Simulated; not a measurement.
## Ge (Fd-3m, 2 atoms in the cell): free strain along [100] against strain, fitted and tested on a withheld row

System: Ge (Fd-3m, 2 atoms in the cell), 2 Ge in the cell. From the study “Ge (Fd-3m, 2 atoms in the cell): modes against uniaxial strain along [001]”.

Method: DFT r2SCAN, scalar-relativistic, plane waves, PAW; PAW set soft_1. Settings shared by all rows: cutoff 500 eV, 12×12×12 k-mesh, Gaussian occupations, smearing width 0.02 eV. The PAW files were made for PBE; the program adapts parts of them to the functional of the run, but their partial waves stay those of PBE, an approximation that was not tested in this session. Only the zone centre was solved, so an instability at another wavevector cannot show here. The k mesh is shifted off Γ, so the gap on the mesh misses a band edge that lies there. The shift also lowers the symmetry that the program can use, which splits degenerate modes slightly; labels are left out.

Stress is positive in compression; energies are extrapolated to zero smearing, and E0 is that at rest; the edges not held and the atoms are relaxed in each cell; all runs use 12×12×12 k points and Gaussian smearing of 0.02 eV.

Results; the value marked ? is withheld:

```
strain (%)  free strain along [100] (%)
        -4                        1.145
        -3                        0.838
        -2                        0.545
        -1                        0.266
         0                        0.000
         1                       -0.249
         2                       -0.485
         3                            ?
         4                       -0.913
```

**Question.** What free strain along [100] should the row at strain = 3 % hold? Fit a suitable law to the other rows.

**Law.** A free edge answers a strain in proportion at first, so a cubic holds the ratio and its change. In symbols, y = c0 + c1 x + c2 x² + c3 x³, both in %, with free strain along [100] in %.

**Fit.** Least squares on 8 rows gives c0 = 9.8565e-4, c1 = -0.25758, c2 = 0.0071946 and c3 = 2.0335e-5.

```
strain (%)  computed      fit  computed − fit
        -4     1.145   1.1451         -0.0001
        -3     0.838   0.8379          0.0001
        -2     0.545   0.5448          0.0002
        -1     0.266   0.2657          0.0003
         0     0.000   0.0010         -0.0010
         1    -0.249  -0.2494          0.0004
         2    -0.485  -0.4852          0.0002
         4    -0.913  -0.9129         -0.0001
```

At zero strain the ratio is −c1 = 0.258, the Poisson ratio for this pair of directions.

**Prediction.** At strain = 3 % the law predicts -0.7065 %. The computed value is -0.708 %, 0.0015 below the prediction (0.2 % of it). The row lies between fitted rows, so this is an interpolation. The miss is 3.8 times the rms residual of the fit, 0.0004.

Measured cost of this study's runs, whether or not they are used above (r2SCAN, Ge, 2 atoms, k-mesh 12×12×12, cutoff 500 eV), all on 4 threads of Arm Neoverse V1, shared host:

| run | runs | wall time |
| --- | --- | --- |
| cell relaxation | 10 | 7.8 to 51 s each |
| DFPT phonons | 9 | 47 s to 2.9 min each |

[Logs are printed without paths, hosts, clocks, repeated set-up lines and the standing remarks that a program may print on its own settings, such as how far it seeks lower states.]

[Hosts, paths, dates, database ids (printed as entryN), source tags and the programs' standing remarks are cut or masked in the printed files.]
